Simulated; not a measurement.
## Charge state 0 of Li_i (4-fold void) in Li5SbO5 (C2/m)

Wanted: the geometry of Li_i (4-fold void) at charge 0 in Li5SbO5 (C2/m), and the states that it brings. We take a cell of 88 host atoms with 1 Li put in.

Program: an electronic-structure code. Level of theory: plane-wave PAW DFT, PBEsol; relaxation and single points of a defect supercell. Results are calculated unless marked as measured.

## Step 1: The starting structure

The cell holds 89 atoms: 41 Li, 8 Sb and 40 O. Its edges and angles: a = 10.478 Å, b = 10.478 Å, c = 11.601 Å, α = 107.4°, β = 107.4°, γ = 45.2°. It derives from Li5SbO5 (space group C2/m). Nearest the centre at fractional (0.243, 0.243, 0.294): Li89 at 0.00 Å, Li1 at 2.08 Å, Li3 at 2.08 Å, Li24 at 2.09 Å, Li46 at 2.09 Å, O19 at 2.35 Å, Li4 at 2.59 Å, O53 at 2.60 Å.

Known beforehand: the electronic dielectric constant, (3.28, 3.42, 3.24), and the static one, principal values (10.17, 11.71, 14.19), from a response run on this crystal (DFPT, PBEsol) at that run's own cell.

The cell's shortest repeat is 8.1 Å.

The total moment is held at 1 μB.

## Step 2: Relaxing the atoms, PBEsol

Each atom starts 0.05 Å or so off its site in a random direction: a symmetric start keeps its symmetry, and would miss off-centre moves and Jahn–Teller distortions. Forces are taken at one point at (¼, ¼, ¼). The electron count is odd, so at least one spin is unpaired; this run locks the moment at 1 μB.

Input file q0_M1.relax/input.yaml:

```yaml
crystal:
  lattice:
    - [9.67252098, -4.02857631, -0.00426999]
    - [9.67252098, 4.02857631, -0.00426999]
    - [-3.76185093, 0.0, 10.97365032]
  atoms:
    - { symbol: Li, position: [0.14416166, 0.14416166, 0.32854629] }
    - { symbol: Li, position: [0.0, 0.0, 0.25] }
    - { symbol: Li, position: [0.34427385, 0.34427385, 0.43001391] }
    - { symbol: Li, position: [0.15572615, 0.15572615, 0.06998609] }
    - { symbol: Li, position: [0.35583834, 0.35583834, 0.17145371] }
    - { symbol: Sb, position: [0.0, 0.0, 0.0] }
    - { symbol: O, position: [0.07251339, 0.07251339, 0.41288109] }
    - { symbol: O, position: [0.25, 0.25, 0.0] }
    - { symbol: O, position: [0.42104472, 0.42104472, 0.34073076] }
    - { symbol: O, position: [0.07895528, 0.07895528, 0.15926924] }
    - { symbol: O, position: [0.42748661, 0.42748661, 0.08711891] }
    - { symbol: Li, position: [0.14416166, 0.14416166, 0.82854629] }
    - { symbol: Li, position: [0.0, 0.0, 0.75] }
    - { symbol: Li, position: [0.34427385, 0.34427385, 0.93001391] }
    - { symbol: Li, position: [0.15572615, 0.15572615, 0.56998609] }
    - { symbol: Li, position: [0.35583834, 0.35583834, 0.67145371] }
    - { symbol: Sb, position: [0.0, 0.0, 0.5] }
    - { symbol: O, position: [0.07251339, 0.07251339, 0.91288109] }
    - { symbol: O, position: [0.25, 0.25, 0.5] }
    - { symbol: O, position: [0.42104472, 0.42104472, 0.84073076] }
    - { symbol: O, position: [0.07895528, 0.07895528, 0.65926924] }
    - { symbol: O, position: [0.42748661, 0.42748661, 0.58711891] }
    - { symbol: Li, position: [0.14416166, 0.64416166, 0.32854629] }
    - { symbol: Li, position: [0.0, 0.5, 0.25] }
    - { symbol: Li, position: [0.34427385, 0.84427385, 0.43001391] }
    - { symbol: Li, position: [0.15572615, 0.65572615, 0.06998609] }
    - { symbol: Li, position: [0.35583834, 0.85583834, 0.17145371] }
    - { symbol: Sb, position: [0.0, 0.5, 0.0] }
    - { symbol: O, position: [0.07251339, 0.57251339, 0.41288109] }
    - { symbol: O, position: [0.25, 0.75, 0.0] }
    - { symbol: O, position: [0.42104472, 0.92104472, 0.34073076] }
    - { symbol: O, position: [0.07895528, 0.57895528, 0.15926924] }
    - { symbol: O, position: [0.42748661, 0.92748661, 0.08711891] }
    - { symbol: Li, position: [0.14416166, 0.64416166, 0.82854629] }
    - { symbol: Li, position: [0.0, 0.5, 0.75] }
    - { symbol: Li, position: [0.34427385, 0.84427385, 0.93001391] }
    - { symbol: Li, position: [0.15572615, 0.65572615, 0.56998609] }
    - { symbol: Li, position: [0.35583834, 0.85583834, 0.67145371] }
    - { symbol: Sb, position: [0.0, 0.5, 0.5] }
    - { symbol: O, position: [0.07251339, 0.57251339, 0.91288109] }
    - { symbol: O, position: [0.25, 0.75, 0.5] }
    - { symbol: O, position: [0.42104472, 0.92104472, 0.84073076] }
    - { symbol: O, position: [0.07895528, 0.57895528, 0.65926924] }
    - { symbol: O, position: [0.42748661, 0.92748661, 0.58711891] }
    - { symbol: Li, position: [0.64416166, 0.14416166, 0.32854629] }
    - { symbol: Li, position: [0.5, 0.0, 0.25] }
    - { symbol: Li, position: [0.84427385, 0.34427385, 0.43001391] }
    - { symbol: Li, position: [0.65572615, 0.15572615, 0.06998609] }
    - { symbol: Li, position: [0.85583834, 0.35583834, 0.17145371] }
    - { symbol: Sb, position: [0.5, 0.0, 0.0] }
    - { symbol: O, position: [0.57251339, 0.07251339, 0.41288109] }
    - { symbol: O, position: [0.75, 0.25, 0.0] }
    - { symbol: O, position: [0.92104472, 0.42104472, 0.34073076] }
    - { symbol: O, position: [0.57895528, 0.07895528, 0.15926924] }
    - { symbol: O, position: [0.92748661, 0.42748661, 0.08711891] }
    - { symbol: Li, position: [0.64416166, 0.14416166, 0.82854629] }
    - { symbol: Li, position: [0.5, 0.0, 0.75] }
    - { symbol: Li, position: [0.84427385, 0.34427385, 0.93001391] }
    - { symbol: Li, position: [0.65572615, 0.15572615, 0.56998609] }
    - { symbol: Li, position: [0.85583834, 0.35583834, 0.67145371] }
    - { symbol: Sb, position: [0.5, 0.0, 0.5] }
    - { symbol: O, position: [0.57251339, 0.07251339, 0.91288109] }
    - { symbol: O, position: [0.75, 0.25, 0.5] }
    - { symbol: O, position: [0.92104472, 0.42104472, 0.84073076] }
    - { symbol: O, position: [0.57895528, 0.07895528, 0.65926924] }
    - { symbol: O, position: [0.92748661, 0.42748661, 0.58711891] }
    - { symbol: Li, position: [0.64416166, 0.64416166, 0.32854629] }
    - { symbol: Li, position: [0.5, 0.5, 0.25] }
    - { symbol: Li, position: [0.84427385, 0.84427385, 0.43001391] }
    - { symbol: Li, position: [0.65572615, 0.65572615, 0.06998609] }
    - { symbol: Li, position: [0.85583834, 0.85583834, 0.17145371] }
    - { symbol: Sb, position: [0.5, 0.5, 0.0] }
    - { symbol: O, position: [0.57251339, 0.57251339, 0.41288109] }
    - { symbol: O, position: [0.75, 0.75, 0.0] }
    - { symbol: O, position: [0.92104472, 0.92104472, 0.34073076] }
    - { symbol: O, position: [0.57895528, 0.57895528, 0.15926924] }
    - { symbol: O, position: [0.92748661, 0.92748661, 0.08711891] }
    - { symbol: Li, position: [0.64416166, 0.64416166, 0.82854629] }
    - { symbol: Li, position: [0.5, 0.5, 0.75] }
    - { symbol: Li, position: [0.84427385, 0.84427385, 0.93001391] }
    - { symbol: Li, position: [0.65572615, 0.65572615, 0.56998609] }
    - { symbol: Li, position: [0.85583834, 0.85583834, 0.67145371] }
    - { symbol: Sb, position: [0.5, 0.5, 0.5] }
    - { symbol: O, position: [0.57251339, 0.57251339, 0.91288109] }
    - { symbol: O, position: [0.75, 0.75, 0.5] }
    - { symbol: O, position: [0.92104472, 0.92104472, 0.84073076] }
    - { symbol: O, position: [0.57895528, 0.57895528, 0.65926924] }
    - { symbol: O, position: [0.92748661, 0.92748661, 0.58711891] }
    - { symbol: Li, position: [0.242796, 0.242796, 0.293623] }
  host:
    repeats: [2, 2, 2]
    atoms:
      - { symbol: Li, position: [0.28832333, 0.28832333, 0.65709259] }
      - { symbol: Li, position: [0.0, 0.0, 0.5] }
      # ... 9 more atoms of the perfect host
basis:
  ecutwfc: 420
  xc_grid: 2
hamiltonian:
  xc: pbesol
kpoints:
  mp_grid: { grid: [1, 1, 1], shift: [0.25, 0.25, 0.25] }
magnetization:
  spin_polarized: true
  initial_magnetization: 1
  spin_locking: { lock_magnetization: hard }
scf:
  occupations: { method: fixed }
  max_iter: 100
output:
  forces: true
  charged_corrections:
    epsilon: [3.28, 3.42, 3.24]
    static_epsilon: [[14.06, 0.0, 0.71], [0.0, 11.71, 0.0], [0.71, 0.0, 10.3]]
    defect_position: [0.242796, 0.242796, 0.293623]
relax:
  f_tol: 0.02
  max_steps: 80
  random_displacement: { amplitude: 0.05, seed: 9432 }
checkpoint:
  write: "../q0_M1.relax.run"
  compress: false
  write_wavefunctions: true
  write_every: 100000
```

On the command line:

```sh
> dft run input.yaml --threads 4 --pin off --max-ram 7536MiB --backend cpu --events-out ev --progress --plain --runs-dir out
```

Numbers of over 12 decimals in the logs are rounded to 6 here.

Output:

```text
[... repeated set-up lines and file paths are left out, and long positions are rounded to six places ...]
Engine: dft, aarch64-unknown-linux-gnu
Pseudopotentials: kind: paw
Pseudopotential: Li, paw, valence charge 3, recommended cutoff 420 eV (normal), Li.paw
Pseudopotential: Sb, paw, valence charge 15, recommended cutoff 420 eV (normal), Sb.paw
Pseudopotential: O, paw, valence charge 6, recommended cutoff 420 eV (normal), O.paw
Functional definition: PBEsol
  exchange = pbesol_x
  correlation = pbesol_c
Crystal: 89 atoms, lattice volume = 855.080 Å³
Basis set: ecut = 420 eV, 16739 PW (Γ), exchange–correlation on 144×144×160 points (8 copies of the dense FFT grid, shifted against one another)
Bands: 331, of which v1, the nominal top of the filled ones, is band 242 counted from 1 (241 counted from 0)
Symmetry: 1 space group operations
k-points: 1
Non-local potential: Li, projectors of the file, l = 0: 3, l = 1: 2, l = 2: 1
Non-local potential: Sb, projectors of the file, l = 0: 2, l = 1: 2, l = 2: 2, l = 3: 2
Non-local potential: O, projectors of the file, l = 0: 2, l = 1: 2, l = 2: 1
PAW form: soft (Blöchl's): semilocal exchange-correlation on the pseudo side does not see the compensation charge
PAW frozen core: Sb, regenerated for the run's functional, and the local potential with it (the file was generated under x = pbe(κ = 0.804, μ = 0.219515), c = pbe(β = 0.066725))
PAW frozen core: O, regenerated for the run's functional, and the local potential with it (the file was generated under x = pbe(κ = 0.804, μ = 0.219515), c = pbe(β = 0.066725))
PAW one-centre angular grid: Li, 110 points (default); XC on 64 Gauss nodes
PAW one-centre angular grid: Sb, 590 points (default); XC on 64 Gauss nodes
PAW one-centre angular grid: O, 110 points (default); XC on 64 Gauss nodes
Initial density: superposition of atomic densities (chi_scale 0.1, normalization cell, long waves kept (reshape's long-wave potential 0.25 eV rms))
Starting moments: Σ|m| = 1 μB on 89 of 89 sites
Initial wavefunctions: pseudopotential atomic-orbital guess
Functional: x = pbesol(κ = 0.804, μ = 0.123457), c = pbesol(β = 0.046)
SCF iter   1: F=—  HF=-82101.170157 eV  |F-HF|=—  |Δ(HF+E_count)|=         —  Δρ=3.81e-2 (↑3.72e-2 ↓3.81e-2)  dr2=5.68e1  dr2_m=7.40e-2  M=1.000 μB ∫|m|=1.020 μB  β_m=0.30  ethr=3.10e-3  ⟨swp⟩=4.0  Hψ=2066  notcnv=0  defer=170
preconditioner: auto → Resta (q_TF=auto, 2.481 Å⁻¹)  ε∞=3.1  [insulator: Δε(μ)=1.035 eV  Ē_g=15.565 eV  n_scr=214 (ndim 8)  ℏωp=22.8 eV  f_vac=0.000  ε∞_Penn≈3.1]
spin=Collinear: Resta preconditioning applied to the charge; magnetization (m = ρ↑ − ρ↓) channel mixes plain (no charge-response kernel on spin).
SCF iter   2: F=—  HF=-82090.427080 eV  |F-HF|=—  |Δ(HF+E_count)|=    1.07e1  Δρ=2.54e-2 (↑2.45e-2 ↓2.54e-2)  dr2=2.23e1  dr2_m=3.29e-2  M=1.000 μB ∫|m|=1.018 μB  β_m=0.52  ethr=3.10e-3  ⟨swp⟩=2.0  Hψ=856  notcnv=0  defer=170
SCF iter   3: F=—  HF=-82084.491633 eV  |F-HF|=—  |Δ(HF+E_count)|=    5.94e0  Δρ=8.34e-3 (↑8.34e-3 ↓8.19e-3)  dr2=3.13e0  dr2_m=2.48e-2  M=1.000 μB ∫|m|=1.056 μB  β_m=0.53  ethr=3.10e-3  ⟨swp⟩=2.0  Hψ=917  notcnv=0  defer=171
SCF iter   4: F=—  HF=-82084.013769 eV  |F-HF|=—  |Δ(HF+E_count)|=   4.78e-1  Δρ=3.00e-3 (↑2.95e-3 ↓3.00e-3)  dr2=4.35e-1  dr2_m=1.53e-3  M=1.000 μB ∫|m|=1.065 μB  β_m=0.66  ethr=6.48e-4  ⟨swp⟩=2.5  Hψ=905  notcnv=0  defer=172
SCF iter   5: F=—  HF=-82084.029253 eV  |F-HF|=—  |Δ(HF+E_count)|=   1.55e-2  Δρ=1.58e-3 (↑1.58e-3 ↓1.49e-3)  dr2=9.61e-2  dr2_m=4.13e-4  M=1.000 μB ∫|m|=1.075 μB  β_m=0.67  ethr=9.00e-5  ⟨swp⟩=2.0  Hψ=865  notcnv=0  defer=175
SCF iter   6: F=—  HF=-82084.041385 eV  |F-HF|=—  |Δ(HF+E_count)|=   1.21e-2  Δρ=8.11e-4 (↑8.11e-4 ↓7.01e-4)  dr2=2.82e-2  dr2_m=3.81e-4  M=1.000 μB ∫|m|=1.077 μB  β_m=0.74  ethr=1.99e-5  ⟨swp⟩=2.0  Hψ=805  notcnv=0  defer=175
SCF iter   7: F=—  HF=-82084.051014 eV  |F-HF|=—  |Δ(HF+E_count)|=   9.63e-3  Δρ=5.25e-4 (↑5.25e-4 ↓5.08e-4)  dr2=9.57e-3  dr2_m=1.71e-5  M=1.000 μB ∫|m|=1.079 μB  β_m=0.64  ethr=5.84e-6  ⟨swp⟩=2.5  Hψ=789  notcnv=0  defer=175
SCF iter   8: F=—  HF=-82084.051221 eV  |F-HF|=—  |Δ(HF+E_count)|=   2.07e-4  Δρ=1.24e-4 (↑1.24e-4 ↓1.22e-4)  dr2=6.84e-4  dr2_m=2.28e-6  M=1.000 μB ∫|m|=1.079 μB  β_m=0.74  ethr=1.98e-6  ⟨swp⟩=2.0  Hψ=971  notcnv=0  defer=175
SCF iter   9: F=—  HF=-82084.052147 eV  |F-HF|=—  |Δ(HF+E_count)|=   9.26e-4  Δρ=5.74e-5 (↑5.63e-5 ↓5.74e-5)  dr2=1.14e-4  dr2_m=9.52e-7  M=1.000 μB ∫|m|=1.079 μB  β_m=0.74  ethr=1.42e-7  ⟨swp⟩=2.0  Hψ=796  notcnv=0  defer=175
SCF iter  10: F=—  HF=-82084.052245 eV  |F-HF|=—  |Δ(HF+E_count)|=   9.76e-5  Δρ=4.53e-5 (↑4.53e-5 ↓4.11e-5)  dr2=5.92e-5  dr2_m=1.01e-6  M=1.000 μB ∫|m|=1.079 μB  β_m=0.63  ethr=2.35e-8  ⟨swp⟩=2.0  Hψ=888  notcnv=0  defer=175
SCF iter  11: F=—  HF=-82084.052250 eV  |F-HF|=—  |Δ(HF+E_count)|=   4.71e-6  Δρ=9.72e-6 (↑9.72e-6 ↓8.76e-6)  dr2=2.78e-6  dr2_m=1.36e-7  M=1.000 μB ∫|m|=1.079 μB  β_m=0.72  ethr=2.07e-9  ⟨swp⟩=2.0  Hψ=1796  notcnv=0
SCF iter  12: F=-82084.052252 eV  HF=-82084.052252 eV  |F-HF|=2.37e-8  |Δ(HF+E_count)|=   2.58e-6  Δρ=4.94e-6 (↑4.94e-6 ↓3.92e-6)  dr2=7.26e-7  dr2_m=2.57e-8  M=1.000 μB ∫|m|=1.079 μB  ethr=5.75e-10  ⟨swp⟩=3.0  Hψ=1161  notcnv=0
SCF 1 converged in 12 iterations: F = -82084.052252 eV  dr2 = 7.26e-7
  greatest PAW one-centre occupation: 1.000 electrons in one spin orbital (limit 2), on the Li atom at site 23 (counted from 0), in its partial waves of l = 0
relax step   1: F+E_penalty+E_count = -82084.05225227 eV  Δ(F+E_penalty+E_count) = +0.000e0 eV  max|allowed force component| = 3.563e0 eV/Å  Δτ_max = 0.0000 Å  (12 SCF iters, dr2 threshold 1.00e-5 eV, accepted)
[... the SCF cycles and remarks between the steps are left out from here to the last step ...]
relax step   2: F+E_penalty+E_count = -82085.75422752 eV  Δ(F+E_penalty+E_count) = -1.702e0 eV  max|allowed force component| = 1.237e0 eV/Å  Δτ_max = 0.1389 Å  (8 SCF iters, dr2 threshold 1.00e-4 eV, accepted)
relax step   3: F+E_penalty+E_count = -82086.38469636 eV  Δ(F+E_penalty+E_count) = -6.305e-1 eV  max|allowed force component| = 3.984e-1 eV/Å  Δτ_max = 0.1950 Å  (7 SCF iters, dr2 threshold 9.57e-5 eV, accepted)
relax step   4: F+E_penalty+E_count = -82086.61421002 eV  Δ(F+E_penalty+E_count) = -2.295e-1 eV  max|allowed force component| = 1.729e-1 eV/Å  Δτ_max = 0.2000 Å  (7 SCF iters, dr2 threshold 1.65e-5 eV, accepted)
relax step   5: F+E_penalty+E_count = -82086.73710575 eV  Δ(F+E_penalty+E_count) = -1.229e-1 eV  max|allowed force component| = 2.328e-1 eV/Å  Δτ_max = 0.2000 Å  (8 SCF iters, dr2 threshold 3.10e-6 eV, accepted)
relax step   6: F+E_penalty+E_count = -82086.75724401 eV  Δ(F+E_penalty+E_count) = -2.014e-2 eV  max|allowed force component| = 1.509e-1 eV/Å  Δτ_max = 0.0624 Å  (6 SCF iters, dr2 threshold 1.02e-5 eV, accepted)
relax step   7: F+E_penalty+E_count = -82086.78493348 eV  Δ(F+E_penalty+E_count) = -2.769e-2 eV  max|allowed force component| = 9.453e-2 eV/Å  Δτ_max = 0.1208 Å  (7 SCF iters, dr2 threshold 9.57e-6 eV, accepted)
relax step   8: F+E_penalty+E_count = -82086.77701769 eV  Δ(F+E_penalty+E_count) = +7.916e-3 eV  max|allowed force component| = 1.671e-1 eV/Å  Δτ_max = 0.1222 Å  (7 SCF iters, dr2 threshold 3.51e-6 eV, rejected (line search))
relax step   9: F+E_penalty+E_count = -82086.77212687 eV  Δ(F+E_penalty+E_count) = +1.281e-2 eV  max|allowed force component| = 2.438e-1 eV/Å  Δτ_max = 0.0611 Å  (9 SCF iters, rejected (line search))
relax step  10: F+E_penalty+E_count = -82086.79349147 eV  Δ(F+E_penalty+E_count) = -8.558e-3 eV  max|allowed force component| = 2.276e-2 eV/Å  Δτ_max = 0.0305 Å  (8 SCF iters, accepted)
relax step  11: F+E_penalty+E_count = -82086.79850649 eV  Δ(F+E_penalty+E_count) = -5.015e-3 eV  max|allowed force component| = 2.191e-2 eV/Å  Δτ_max = 0.0568 Å  (9 SCF iters, accepted)
relax step  12: F+E_penalty+E_count = -82086.79855703 eV  Δ(F+E_penalty+E_count) = -5.054e-5 eV  max|allowed force component| = 2.403e-2 eV/Å  Δτ_max = 0.0371 Å  (8 SCF iters, accepted)
relax step  13: F+E_penalty+E_count = -82086.79909097 eV  Δ(F+E_penalty+E_count) = -5.339e-4 eV  max|allowed force component| = 1.746e-2 eV/Å  Δτ_max = 0.0105 Å  (6 SCF iters, dr2 threshold 5.35e-7 eV, accepted)
iter 1 solved again at ethr=4.47e-11 eV; its pass at ethr=3.10e-3 eV (dr2=2.16e-7 eV) is discarded
SCF iter   1: F=—  HF=-82086.799091 eV  |F-HF|=—  |Δ(HF+E_count)|=         —  Δρ=2.98e-6 (↑2.91e-6 ↓2.98e-6)  dr2=2.16e-7  dr2_m=3.73e-10  M=1.000 μB ∫|m|=1.087 μB  β_m=0.30  ethr=4.47e-11  ⟨swp⟩=1.0  Hψ=1490  notcnv=0  defer=170
SCF iter   2: F=-82086.799091 eV  HF=-82086.799091 eV  |F-HF|=6.08e-8  |Δ(HF+E_count)|=   1.45e-8  Δρ=1.64e-6 (↑1.60e-6 ↓1.64e-6)  dr2=6.32e-8  dr2_m=1.83e-10  M=1.000 μB ∫|m|=1.087 μB  ethr=2.07e-11  ⟨swp⟩=2.0  Hψ=1563  notcnv=0
SCF 14 converged in 2 iterations: F = -82086.799091 eV  dr2 = 6.32e-8
relax step  14: F+E_penalty+E_count = -82086.79909106 eV  Δ(F+E_penalty+E_count) = -8.864e-8 eV  max|allowed force component| = 1.745e-2 eV/Å  Δτ_max = 0.0000 Å  (2 SCF iters, accepted)
NSCF: frozen V_eff on 1 k-points
the band table was solved once a step of the walk had ended and its energy, with any forces and stress, was formed, with the checks that follow a solve (3093 applications of the Hamiltonian). They found nothing against the state; [...]
SCF converged after 2 iterations
Magnetization: 1.0000 μB (242.0000 up, 241.0000 down)
Absolute magnetization: 1.0627 μB (∫|ρ↑−ρ↓|, with the PAW one-centre terms)
Spin contamination: 0.0005 ħ² per cell (⟨S²⟩ above its minimum at these occupations)
Per-site moments (μB) at R_I (Å): [(0.000952405, 0.728130), (0.000213986, 0.791079), (0.000844191, 0.778323), [... 86 left out ...]
Free energy (F): -82086.799091 eV
Harris-Foulkes:  -82086.799091 eV  (|F-HF|=6.08e-8)
Internal energy: -82086.799091 eV  (E = F + TS)
E sigma→0 (E₀):  -82086.799091 eV
Fermi energy:    8.302385 (↑ 8.302385, ↓ 4.981019) eV
--- Per-component energies (eV) ---
  E_band       = -5100.774447
  E_kinetic    = 9662.828611
  E_local      = -35819.902340  (includes V_loc(G=0)·N_el)
  E_nonlocal   = 3564.613686
  E_hartree    = 14309.180554
  E_xc         = -4496.316855
  E_vxc        = -5142.835478  (∫ρ·V_xc dr)
  E_paw        = -42971.029976  (= ΣΔE_a)
  E_vpaw       = -5983.933074  (= ΣTr[D̂ρ^β])
  E_aug_tail   = 0.098416  (compensation charges beyond the density's cutoff)
  E_ewald      = -26340.337560
  E_core_change = 4.066372  (= ΣΔE_core)
  E_smearing   = -0.000000  (= −TS)
  E_closure    = -0.000000  (closes the sum)
  Σ components = -82086.799091   (vs F -82086.799091, Δ=0.00e0)
--- Forces (eV/Å), atoms counted from 1 ---
  atom   1  Li     0.01641252    -0.00090554     0.00319789
  atom   2  Li    -0.00248307     0.00025828    -0.00140917
  atom   3  Li    -0.00043403     0.00047538     0.00066492
  atom   4  Li     0.00061009     0.00022516    -0.00136986
  [... 14 atoms left out ...]
  atom  19  O     -0.00199051    -0.00007271    -0.00089232
  [... 4 atoms left out ...]
  atom  24  Li     0.00105949     0.00105721    -0.00254097
  [... 4 atoms left out ...]
  atom  29  O      0.00106768     0.00029727     0.00269576
  [... 1 atom left out ...]
  atom  31  O      0.00027529    -0.00115938     0.00047883
  [... 14 atoms left out ...]
  atom  46  Li     0.00003740    -0.00151095    -0.00053733
  [... 6 atoms left out ...]
  atom  53  O      0.00297348     0.00074035     0.00026002
  [... 35 atoms left out ...]
  atom  89  Li    -0.01745335     0.00245499    -0.00267079
  max |Σ_I F_I| component: 7.93e-5 eV/Å
--- Band table (eV) ---
  k-point 0 ↑: bands = ["-38.4711", "-37.5626", "-37.4269", "-37.3578", [... 323 left out ...] "17.3596", "17.4801", "17.4941", "17.5288"]
  k-point 0 ↓: bands = ["-38.4655", "-37.5618", "-37.4263", "-37.3562", [... 323 left out ...] "17.3824", "17.5060", "17.5231", "17.5541"]
--- Relaxed structure (14 steps of the walk, 12 accepted, 0 SCFs on fresh bases) ---
  F+E_penalty+E_count = -82086.79909106 eV   max|allowed force component| = 1.745e-2 eV/Å
  atoms:
    - { symbol: Li, position: [0.118411, 0.126270, 0.314140] }
    - { symbol: Li, position: [-0.007326, -0.009306, 0.249052] }
    - { symbol: Li, position: [0.362853, 0.354339, 0.433519] }
    - { symbol: Li, position: [0.158170, 0.154834, 0.068785] }
    [... 14 atoms left out ...]
    - { symbol: O, position: [0.253455, 0.255525, 0.527750] }
    [... 4 atoms left out ...]
    - { symbol: Li, position: [-0.014107, 0.519436, 0.244981] }
    [... 4 atoms left out ...]
    - { symbol: O, position: [0.103941, 0.536099, 0.403631] }
    [... 1 atom left out ...]
    - { symbol: O, position: [0.376109, 0.975617, 0.335779] }
    [... 14 atoms left out ...]
    - { symbol: Li, position: [0.511380, -0.006674, 0.246827] }
    [... 6 atoms left out ...]
    - { symbol: O, position: [0.952423, 0.387854, 0.336106] }
    [... 35 atoms left out ...]
    - { symbol: Li, position: [0.223405, 0.247305, 0.351247] }
```

The job ended after 7.6 min (4 threads of Arm Neoverse V1, shared host; peak memory 3.3 GiB).

(Part 1 of 2 ends here.)

[Logs are printed without paths, hosts, clocks, repeated set-up lines and the standing remarks that a program may print on its own settings, such as how far it seeks lower states.]

[Hosts, paths, dates, database ids (printed as entryN), source tags and the programs' standing remarks are cut or masked in the printed files.]

[A defect's name tells the site on which it was built; relaxed atoms can leave that site.]

[For some hosts the program warned that the k-mesh of the response run may be too coarse for force constants and the static dielectric constant; such warnings are not shown here.]
